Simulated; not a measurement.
# GaS (model structure) sheet: optical absorption, part 2 of 2

Wanted: the polarisability per area and the absorbance of a GaS (model structure) sheet. The structure is a model built here, which may or may not match a known phase.

DFT, PBE, plane-wave PAW, default files, scalar-relativistic, independent-particle optical response without local fields.

So far: Starting point; Relaxation.

### 3. Ground state and bands

First the ground state: is it a metal or has it a gap?

This step: DFT, PBE, plane-wave PAW, default files, scalar-relativistic, ground state.

The cell differs from the one that the last finished run ended in (c 32.819 → 19.640 Å).

input.yaml reads:

```yaml
crystal:
  lattice:
    - [6.2854612268, -8.9e-09, 0.0]
    - [3.142730616, 1.8144563612, 0.0]
    - [0.0, 0.0, 19.64]
  atoms:
    - { symbol: Ga, position: [0.6666666667, 0.0, 0.4370866701] }
    - { symbol: Ga, position: [0.6666666667, 0.0, 0.5629133299] }
    - { symbol: S, position: [0.0, 0.0, 0.3819234799] }
    - { symbol: S, position: [0.0, 0.0, 0.6180765201] }
kpoints:
  mp_grid: { grid: [14, 14, 1] }
  band_path:
    path:
      - [0.0, 0.0, 0.0]
      - [-0.5, -0.5, 0.0]
      - [0.0, -0.33333333, 0.0]
      - [0.0, 0.0, 0.0]
    npoints: 20
scf:
  occupations: { method: fermi_dirac, width: 0.05 }
  n_extra_bands: 8
hamiltonian:
  xc: pbe
  pseudopotentials: { kind: paw }
output:
  forces: true
  stress: true
  populations: true
  write_bands: true
```

Run with:

```
$ dft run input.yaml --threads 4 --pin off --max-ram 8192MiB --backend cpu --events-out ev --progress --plain --runs-dir out
```

Numbers of over 12 decimals in the logs are rounded to 6 here.

The log of the run:

```text
[...]
Crystal: 4 atoms, lattice volume = 223.988 Å³
Basis set: ecut = 420 eV, 4325 PW (Γ), exchange–correlation on 90×50×270 points (8 copies of the dense FFT grid, shifted against one another)
Bands: 27, of which v1, the nominal top of the filled ones, is band 19 counted from 1 (18 counted from 0)
Symmetry: 12 space group operations
[...]
k-points: 24 of 196 (time reversal used)
[...]
SCF iter   1: F=—  HF=-9372.796370 eV  |F-HF|=—  |Δ(HF+E_count)|=         —  Δρ=1.08e-3  dr2=2.68e-3  ethr=1.77e-3  ⟨swp⟩=6.7  Hψ=3320  notcnv=0  defer=9
[...]
SCF iter   8: F=-9372.795025 eV  HF=-9372.795025 eV  |F-HF|=1.06e-9  |Δ(HF+E_count)|=   9.50e-8  Δρ=3.66e-7  dr2=2.32e-10  ethr=1.89e-11  ⟨swp⟩=5.3  Hψ=2371  notcnv=0
SCF 1 converged in 8 iterations: F = -9372.795025 eV  dr2 = 2.32e-10
[...]
NSCF: frozen V_eff on 61 k-points
SCF converged after 8 iterations
an eigenvalue changed by more than its tolerance at an iteration that met the thresholds in force, so the SCF went on 1 time: the last check found none over its tolerance
Free energy (F): -9372.795025 eV
[...]
Internal energy: -9372.795025 eV  (E = F + TS)
E sigma→0 (E₀):  -9372.795025 eV
Fermi energy:    -0.389292 eV
[...]
--- Forces (eV/Å), atoms counted from 1 ---
  atom   1  Ga     0.00000000    -0.00000000    -0.00087678
  atom   2  Ga     0.00000000    -0.00000000     0.00087678
  atom   3  S     -0.00000000     0.00000000     0.00025527
  atom   4  S     -0.00000000     0.00000000    -0.00025527
  max |Σ_I F_I| component: 3.70e-17 eV/Å
--- Stress (GPa, compression-positive) ---
        0.000318      -0.000000       0.000000
       -0.000000       0.000318       0.000000
        0.000000       0.000000       0.000866
  P = ⅓ Tr σ = 0.0005 GPa (0.005 kbar)
--- Band table (eV; the first three rows and the last of 24) ---
  k-point 0: bands = [... 15 lower, -2.5625, -2.4666, -2.4666, -1.7489, 0.7230, 1.8200, 3.6054, 3.6054, ... 4 higher]
  k-point 1: bands = [... 15 lower, -3.3081, -2.8173, -2.6904, -1.6496, 1.4490, 2.4908, 3.0075, 3.9014, ... 4 higher]
  k-point 2: bands = [... 15 lower, -3.8538, -3.5821, -3.3583, -1.7178, 2.1147, 2.1622, 3.2765, 4.1567, ... 4 higher]
  k-point 23: bands = [... 15 lower, -3.6862, -3.6181, -3.4217, -2.2211, 0.9934, 1.3380, 3.3590, 3.4666, ... 4 higher]
--- Löwdin populations: 4 sites ---
  site symbol       q [e]
     0     Ga     12.8295
     1     Ga     12.8295
     2      S      6.0968
     3      S      6.0968
  spilling = 0.003877 (of n_electrons = 38.000000)
```

Run time: 6.5 s. Hardware: 4 threads of Arm Neoverse V2, shared host; peak memory 0.62 GiB.

Reading the cycles: dr2 is the Hartree energy of the density residual (eV), the measure of convergence; HF is the Harris–Foulkes estimate of the energy, which meets the free energy F at convergence.

Read-outs, printed or worked out from the files:

- free energy: -9372.7950 eV
- Fermi energy: -0.3893 eV
- gap by band count: 2.369 eV
- electrons: 38
- symmetry operations: 12
- gap on the k-mesh: 2.369 eV
- gap on the path: 2.365 eV
- least direct gap on the path: 2.472 eV

There is a gap, 2.37 eV on the path, so no carriers' term is needed.

Electronic bands along the path, in eV, zero at the Fermi level; v1 is the highest filled band, c1 the lowest empty one:

```
  point     v4     v3     v2     v1    c1    c2    c3    c4
      Γ  -2.17  -2.08  -2.08  -1.36  1.11  2.21  4.00  4.00
halfway  -3.52  -2.88  -2.71  -1.37  1.89  2.12  4.20  4.24
      M  -3.42  -3.21  -3.07  -2.44  1.23  1.41  3.35  3.57
halfway  -4.20  -3.71  -2.91  -2.44  1.72  2.13  3.78  4.17
      K  -4.96  -3.43  -2.81  -2.60  1.51  2.50  3.71  4.54
halfway  -3.53  -3.40  -3.27  -1.43  2.43  2.56  3.65  4.62
      Γ  -2.17  -2.08  -2.08  -1.36  1.11  2.21  4.00  4.00
```

### 4. Spectrum

With the density converged, the vertical transitions are summed over the zone.

This step: DFT, PBE, plane-wave PAW, default files, scalar-relativistic, independent-particle optical response without local fields.

input.yaml, the sections that differ from step 3:

```yaml
kpoints:
  mp_grid: { grid: [14, 14, 1] }
scf:
  occupations: { method: fixed }
output:
  optics:
    e_range: [0, 10]
    de: 0.05
    sigma: 0.1
    nscf_kmesh: { grid: [27, 27, 1] }
    bands: { spectra_wanted_up_to: 10 }
# crystal, hamiltonian: as in step 3
```

The log of the run:

```text
[...]
Crystal: 4 atoms, lattice volume = 223.988 Å³
Basis set: ecut = 420 eV, 4325 PW (Γ)
Bands: 23, of which v1, the nominal top of the filled ones, is band 19 counted from 1 (18 counted from 0)
Symmetry: 12 space group operations
[...]
k-points: 24 of 196 (time reversal used)
[...]
SCF iter   1: F=—  HF=-9372.796601 eV  |F-HF|=—  |Δ(HF+E_count)|=         —  Δρ=1.09e-3  dr2=2.68e-3  ethr=1.77e-3  ⟨swp⟩=5.5  Hψ=2231  notcnv=0  defer=48
[...]
SCF iter   9: F=-9372.795212 eV  HF=-9372.795212 eV  |F-HF|=1.09e-11  |Δ(HF+E_count)|=  2.98e-10  Δρ=4.87e-8  dr2=5.30e-12  ethr=1.00e-12  ⟨swp⟩=6.8  Hψ=3083  notcnv=0
SCF 1 converged in 9 iterations: F = -9372.795212 eV  dr2 = 5.30e-12
[...]
output.optics: what the bands over the 44 summed would add to eps1, eps2 and the energy-loss function is held between a lower and an upper bound (9 Lanczos steps). eps1, eps2 and their loss function (loss_summed_bands) are given on every row as the summed bands alone make them. Along an axis, on a row where the two bounds hold the loss function to about 1 % of the greater of itself and 0.5 % of |1/eps|, its cell (loss_completed) is given, with the completed eps1 and eps2 that it is formed of (a cell that is left empty reads nan in the table and null in the record). The two bounds hold it so along every axis on all 201 rows up to 10.000 eV. [rest of the remark cut]
SCF converged after 9 iterations
Free energy (F): -9372.795212 eV
[...]
Internal energy: -9372.795212 eV  (E = F + TS)
E sigma→0 (E₀):  -9372.795212 eV
Fermi energy:    -1.646082 eV
[...]
--- Band table (eV; the first three rows and the last of 24) ---
  k-point 0: bands = [... 15 lower, -2.5624, -2.4666, -2.4666, -1.7489, 0.7231, 1.8200, 3.6055, 3.6055]
  k-point 1: bands = [... 15 lower, -3.3081, -2.8173, -2.6904, -1.6496, 1.4490, 2.4908, 3.0075, 3.9013]
  k-point 2: bands = [... 15 lower, -3.8538, -3.5821, -3.3583, -1.7178, 2.1147, 2.1622, 3.2766, 4.1568]
  k-point 23: bands = [... 15 lower, -3.6862, -3.6181, -3.4217, -2.2211, 0.9934, 1.3381, 3.3590, 3.4666]
```

Wall time 44 s (4 threads); peak memory 1.5 GiB.

Numbers from this step:

* static polarisability along x: 3.999 Å
* onset (0.5 % absorbance, or the direct gap if higher): 3.051 eV
* strongest absorbance peak: 4.811 eV
* peak absorbance: 31.40 %
* least direct gap on the mesh: 2.472 eV
* bands summed: 44
* spectra valid up to: 14.42 eV
* program's estimate of the k-sum error in Im epsilon: 0.86 %
* electrons in the f-sum: 16.46

The absorbance of the free sheet, E ∥ x or y has structure finer than the step of the table below, so its rows give means over 0.5 eV, whole bins alone (the curve runs from 0 to 10 eV). Peaks (eV: height): 4.05: 13.6, 4.80: 31.4, 7.05: 20.2.

The absorbance of the free sheet, E ∥ x or y by photon energy; means over each step:

```
photon energy (eV)  absorbance of the free sheet, E ∥ x or y (%)
               2.5                                             0
               3.0                                          1.20
               3.5                                          6.43
               4.0                                          10.1
               4.5                                          13.8
               5.0                                          29.1
               5.5                                          21.9
               6.0                                          17.0
               6.5                                          14.7
               7.0                                          19.1
               7.5                                          17.5
               8.0                                          12.1
               8.5                                          9.72
               9.0                                          9.22
               9.5                                          6.82
```

The Im polarisability per area, E ∥ x or y has structure finer than the step of the table below, so its rows give means over 0.5 eV, whole bins alone (the curve runs from 0 to 10 eV). Peaks (eV: height): 4.05: 6.17, 4.80: 16.0, 7.05: 5.75.

The Im polarisability per area, E ∥ x or y by photon energy; means over each step:

```
photon energy (eV)  Im polarisability per area, E ∥ x or y (Å)
               2.5                                           0
               3.0                                       0.623
               3.5                                        3.11
               4.0                                        4.50
               4.5                                        6.38
               5.0                                        13.6
               5.5                                        8.33
               6.0                                        5.46
               6.5                                        4.20
               7.0                                        5.38
               7.5                                        4.53
               8.0                                        2.76
               8.5                                        2.00
               9.0                                        1.79
               9.5                                        1.22
```

Re polarisability per area, E ∥ x or y against photon energy:

photon energy (eV), Re polarisability per area, E ∥ x or y (Å) and a bar from the least value:
```
     0.00        4.0 ##############
     0.25        4.0 ##############
     0.50        4.0 ##############
     0.75        4.1 ##############
     1.00        4.2 ##############
     1.25        4.3 ##############
     1.50        4.4 ##############
     1.75        4.5 ###############
     2.00        4.8 ###############
     2.25        5.0 ################
     2.50        5.4 ################
     2.75        6.0 #################
     3.00        7.3 ####################
     3.25        8.1 #####################
     3.50        7.0 ###################
     3.75        7.5 ####################
     4.00        7.3 ####################
     4.25        5.6 #################
     4.50       12.8 ##############################
     4.75        8.3 ######################
     5.00        1.4 #########
     5.25       -1.6 ###
     5.50       -3.3 
     5.75       -2.2 ##
     6.00       -2.5 ##
     6.25       -2.3 ##
     6.50       -0.8 #####
     6.75       -0.6 #####
     7.00       -1.1 ####
     7.25       -2.3 ##
     7.50       -3.4 
     7.75       -3.3 
     8.00       -3.4 
     8.25       -2.8 #
     8.50       -2.3 ##
     8.75       -2.3 ##
     9.00       -2.3 ##
     9.25       -2.3 ##
     9.50       -2.1 ##
     9.75       -1.7 ###
    10.00       -1.3 ####
```

### 5. Static response with local fields

Perturbation theory gives the static response with local fields and the functional's kernel, and it needs no empty bands.

This step: DFT, PBE, plane-wave PAW, default files, scalar-relativistic, static field response by perturbation theory with local fields.

input.yaml, the sections that differ from step 4:

```yaml
crystal:
  lattice:
    - [6.2854612268, -8.9e-09, 0.0]
    - [3.142730616, 1.8144563612, 0.0]
    - [0.0, 0.0, 19.64]
  atoms:
    - { symbol: Ga, position: [0.6666666667, 0.0, 0.4370866701] }
    - { symbol: Ga, position: [0.6666666667, 0.0, 0.5629133299] }
    - { symbol: S, position: [0.0, 0.0, 0.3819234799] }
    - { symbol: S, position: [0.0, 0.0, 0.6180765201] }
  periodic: [true, true, false]
dielectric: {}
# kpoints, scf, hamiltonian: as in step 4
# output: removed
```

The log of the run:

```text
[...]
Warning: crystal.symmetry: narrowed to the stabiliser of the run's FFT grids — unitary ops 12 → 6. A dielectric: run reduces its k-points by its symmetry operations and, unless it solves one direction alone, fills in the field directions that it does not solve by them, which is exact only for operations that map its FFT grids onto themselves: under any other, a row that it fills in would bear another direction's share of the grids' error, or an atom's Born charges a like atom's. Excluded: 6 operations. The run can therefore solve more perturbations, solve them on more k-points, or both, and cost more. [rest of the remark cut]
[...]
Crystal: 4 atoms, lattice volume = 377.223 Å³
Basis set: ecut = 420 eV, 7263 PW (Γ), exchange–correlation on 150×50×450 points (8 copies of the dense FFT grid, shifted against one another)
Bands: 23, of which v1, the nominal top of the filled ones, is band 19 counted from 1 (18 counted from 0)
Symmetry: 12 space group operations
k-points: 57 of 196 (irreducible under 2 space group operations, time reversal used)
[...]
SCF iter   1: F=—  HF=-9372.794514 eV  |F-HF|=—  |Δ(HF+E_count)|=         —  Δρ=8.39e-4  dr2=2.83e-3  ethr=1.77e-3  ⟨swp⟩=6.5  Hψ=6816  notcnv=0  defer=114
[...]
SCF iter   9: F=-9372.795034 eV  HF=-9372.795034 eV  |F-HF|=1.49e-10  |Δ(HF+E_count)|=   2.36e-9  Δρ=5.90e-8  dr2=1.16e-11  ethr=1.00e-12  ⟨swp⟩=12.5  Hψ=6583  notcnv=0
SCF 1 converged in 9 iterations: F = -9372.795034 eV  dr2 = 1.16e-11
[...]
DFPT response loops at Γ: preconditioner auto → none (the input reference at scf.mixing.eps_inf says where Resta's filter doesn't serve); β = 0.50; Broyden in place of MSR1
── the response to a field inside a basis, on 14×14×1 k-points: an SCF that follows is theirs, and a resumed run solves both again ──
Bands: 20, of which v1, the nominal top of the filled ones, is band 19 counted from 1 (18 counted from 0)
k-points: 56 of 196 (irreducible under 2 space group operations, time reversal used)
[...]
Eigensolver: Dense (56 Hₖ)
SCF iter   1: F=—  HF=-9372.785667 eV  |F-HF|=—  |Δ(HF+E_count)|=         —  Δρ=1.02e-4  dr2=1.43e-5  ethr=1.00e-1
[...]
SCF iter   4: F=-9372.785669 eV  HF=-9372.785669 eV  |F-HF|=4.71e-8  |Δ(HF+E_count)|=   1.00e-6  Δρ=2.31e-6  dr2=6.59e-8  ethr=2.41e-9
SCF 1 converged in 4 iterations: F = -9372.785669 eV  dr2 = 6.59e-8
[...]
SCF converged after 9 iterations
Free energy (F): -9372.795034 eV
[...]
Internal energy: -9372.795034 eV  (E = F + TS)
E sigma→0 (E₀):  -9372.795034 eV
Fermi energy:    -6.236646 eV
[...]
--- Band table (eV; the first three rows and the last of 57) ---
  k-point 0: bands = [... 15 lower, -7.1530, -7.0572, -7.0572, -6.3394, -3.8675, -2.7706, -0.9851, -0.9851]
  k-point 1: bands = [... 15 lower, -7.8986, -7.4079, -7.2809, -6.2401, -3.1416, -2.0998, -1.5829, -0.6890]
  k-point 2: bands = [... 15 lower, -8.4444, -8.1727, -7.9489, -6.3084, -2.4759, -2.4284, -1.3139, -0.4353]
  k-point 56: bands = [... 15 lower, -8.4716, -8.0424, -7.8443, -6.3494, -2.8843, -2.6929, -0.8694, -0.6586]
--- Dielectric response (ions clamped): 3 representative field directions + reference, inside a basis on a mesh of 196 k-points (Σ response iterations 21) ---
  ε∞ (high-frequency dielectric tensor):
        2.391902     0.000000     0.000000
        0.000000     2.391902     0.000000
        0.000000     0.000000     1.191219
  α∞ (the layer's polarisability for a field applied outside it; Å, Gaussian; ε∞ is over the cell's 33.076 Å):
        3.663643     0.000000     0.000000
        0.000000     3.663643     0.000000
        0.000000     0.000000     0.503309
  Born effective charges Z* (e; rows j = field, columns β = displacement):
    site 0:
         2.30511   -0.00000   -0.00000
        -0.00000    2.30511   -0.00000
         0.00000    0.00000    0.19236
    site 1:
         2.30511   -0.00000    0.00000
        -0.00000    2.30511    0.00000
        -0.00000   -0.00000    0.19236
    site 2:
        -2.30511    0.00000   -0.00000
         0.00000   -2.30511    0.00000
        -0.00000   -0.00000   -0.19236
    site 3:
        -2.30511    0.00000    0.00000
        -0.00000   -2.30511   -0.00000
         0.00000    0.00000   -0.19236
  Z* charge neutrality: 1.468e-3 e pre-enforcement
  solved inside a basis spanned on kpoints, on 14×14×1 k-points, its susceptibility summed on 14×20×1: ε∞ is read to err by 6.7e-3, Z* by 1.5e-2 e (field_mesh: kpoints solves on kpoints); Z* is corrected for what the basis lacks
```

Run time: 1.9 min. Hardware: 4 threads; peak memory 2.8 GiB; 7.4 min of CPU time.

Read-outs, printed or worked out from the files:

```
static polarisability along x : 3.664 Å
```

Polarisability per area with local fields (Å):

```
3.66 0.00 0.00
0.00 3.66 0.00
0.00 0.00 0.50
```

Diagonal elements. Born, by row:

```
atom  Z*xx (e)  Z*yy (e)  Z*zz (e)
 Ga1     2.305     2.305     0.192
 Ga2     2.305     2.305     0.192
  S3    -2.305    -2.305    -0.192
  S4    -2.305    -2.305    -0.192
```

The principal values of the polarisability per area with local fields are 0.50, 3.66 and 3.66 Å.

### 6. Results

```json
{"gap on the path": "2.37 eV", "least direct gap on the path": "2.47 eV", "static polarisability along x": "4.00 Å", "onset (0.5 % absorbance, or the direct gap if higher)": "3.05 eV", "strongest absorbance peak": "4.81 eV", "peak absorbance": "31.4 %", "static polarisability along x (static response with local fields)": "3.66 Å"}
```

**Reading.** At this level (PBE, independent particles) the GaS sheet has a static in-plane polarisability of 4.00 Å (3.66 Å with local fields) and absorbs 0.0 % of green light at normal incidence. The gap is indirect (2.37 eV), so absorption without phonons can begin only at the direct gap of 2.47 eV. The absorbance passes 0.5 % only at 3.05 eV, 0.58 eV above the least direct gap: the lowest transitions are weak or forbidden for this polarisation, or few states take part. In the base run the highest peak of the absorbance is 31.4 % of normally incident light, at 4.81 eV (E ∥ x, up to 10 eV). With local fields and the functional's kernel the static response is 3.66 against 4.00 for independent particles (-8 %). In the base spectrum excitons and phonon-assisted transitions are missing, and so are local fields; PBE gaps are as a rule too small, which pulls the onset down and the polarisability up. In the base run ε includes the program's bounded estimate of what the bands above those summed add. In the base run the cell is 19.6 Å high, and the in-plane polarisability is (ε − 1) times that height over 4π; a run in another cell uses its own height. Besides steps told in other documents, this task had 1 step that the program refused or didn't finish; those not told in a step above aren't shown.

[Logs are printed without paths, hosts, clocks, repeated set-up lines and the standing remarks that a program may print on its own settings, such as how far it seeks lower states.]

[Hosts, paths, dates, database ids (printed as entryN), source tags and the programs' standing remarks are cut or masked in the printed files.]
